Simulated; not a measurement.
# ZnSe (Stilleite, F-43m): stress along the axis against strain, fitted and tested on a withheld row

System: ZnSe (Stilleite, F-43m), 1 Zn and 1 Se in the cell. From the study “ZnSe (Stilleite, F-43m) under uniaxial strain along [110]”.

Method: DFT LDA, scalar-relativistic, plane waves, PAW; PAW set soft_1. Settings shared by all rows: cutoff 420 eV. The PAW files were made for PBE; the program adapts parts of them to the functional of the run, but their partial waves stay those of PBE, an approximation that was not tested in this session. Only the zone centre was solved, so an instability at another wavevector cannot show here.

Stress is positive in compression; energies are extrapolated to zero smearing, and E0 is that at rest; the edges not held and the atoms are relaxed in each cell.

The table, with one value held back:

| strain (%) | stress along the axis (GPa) |
| --- | --- |
| -4 | ? |
| -3 | 2.703 |
| -2 | 1.771 |
| -1 | 0.870 |
| 0 | -0.002 |
| 1 | -0.841 |
| 2 | -1.652 |
| 3 | -2.432 |
| 4 | -3.179 |

Q: Choose a law, fit it, and give the withheld stress along the axis (strain = -4 %).

**Law.** Hooke's law makes the stress proportional to the strain at first, and higher-order elasticity bends the line, so a cubic is fitted; stress is positive in compression. In symbols, σ = c0 + c1 x + c2 x² + c3 x³, x in %, with stress along the axis in GPa.

**Fit.** Least squares on 8 rows gives c0 = -0.0013398, c1 = -0.85595, c2 = 0.01524 and c3 = 3.0303e-5.

| strain (%) | computed | fit | computed − fit |
| --- | --- | --- | --- |
| -3 | 2.703 | 2.7029 | 0.0001 |
| -2 | 1.771 | 1.7713 | -0.0003 |
| -1 | 0.870 | 0.8698 | 0.0002 |
| 0 | -0.002 | -0.0013 | -0.0007 |
| 1 | -0.841 | -0.8420 | 0.0010 |
| 2 | -1.652 | -1.6520 | 0.0000 |
| 3 | -2.432 | -2.4312 | -0.0008 |
| 4 | -3.179 | -3.1794 | 0.0004 |

The slope at zero strain gives a Young’s modulus of −100 c1 = 85.6 GPa along [110].

**Prediction.** At strain = -4 % the law predicts 3.6644 GPa. The computed value is 3.666 GPa, 0.0016 above the prediction (under 0.1 % of it). The row lies beyond the fitted rows, so this is an extrapolation. The miss is 3 times the rms residual of the fit, 0.0005.

Measured cost of this study's runs, whether or not they are used above (LDA, ZnSe, 2 atoms, cutoff 420 eV), all on 4 threads of Arm Neoverse V1, shared host:

| run | k-mesh | runs | wall time |
| --- | --- | --- | --- |
| cell relaxation | 8×8×8 | 1 | 4.5 s |
| cell relaxation | 12×12×12 | 9 | 4.5 to 36 s each |
| DFPT phonons | 12×12×12 | 9 | 55 to 64 s each |

[Hosts, paths, dates, database ids (printed as entryN), source tags and the programs' standing remarks are cut or masked in the printed files.]
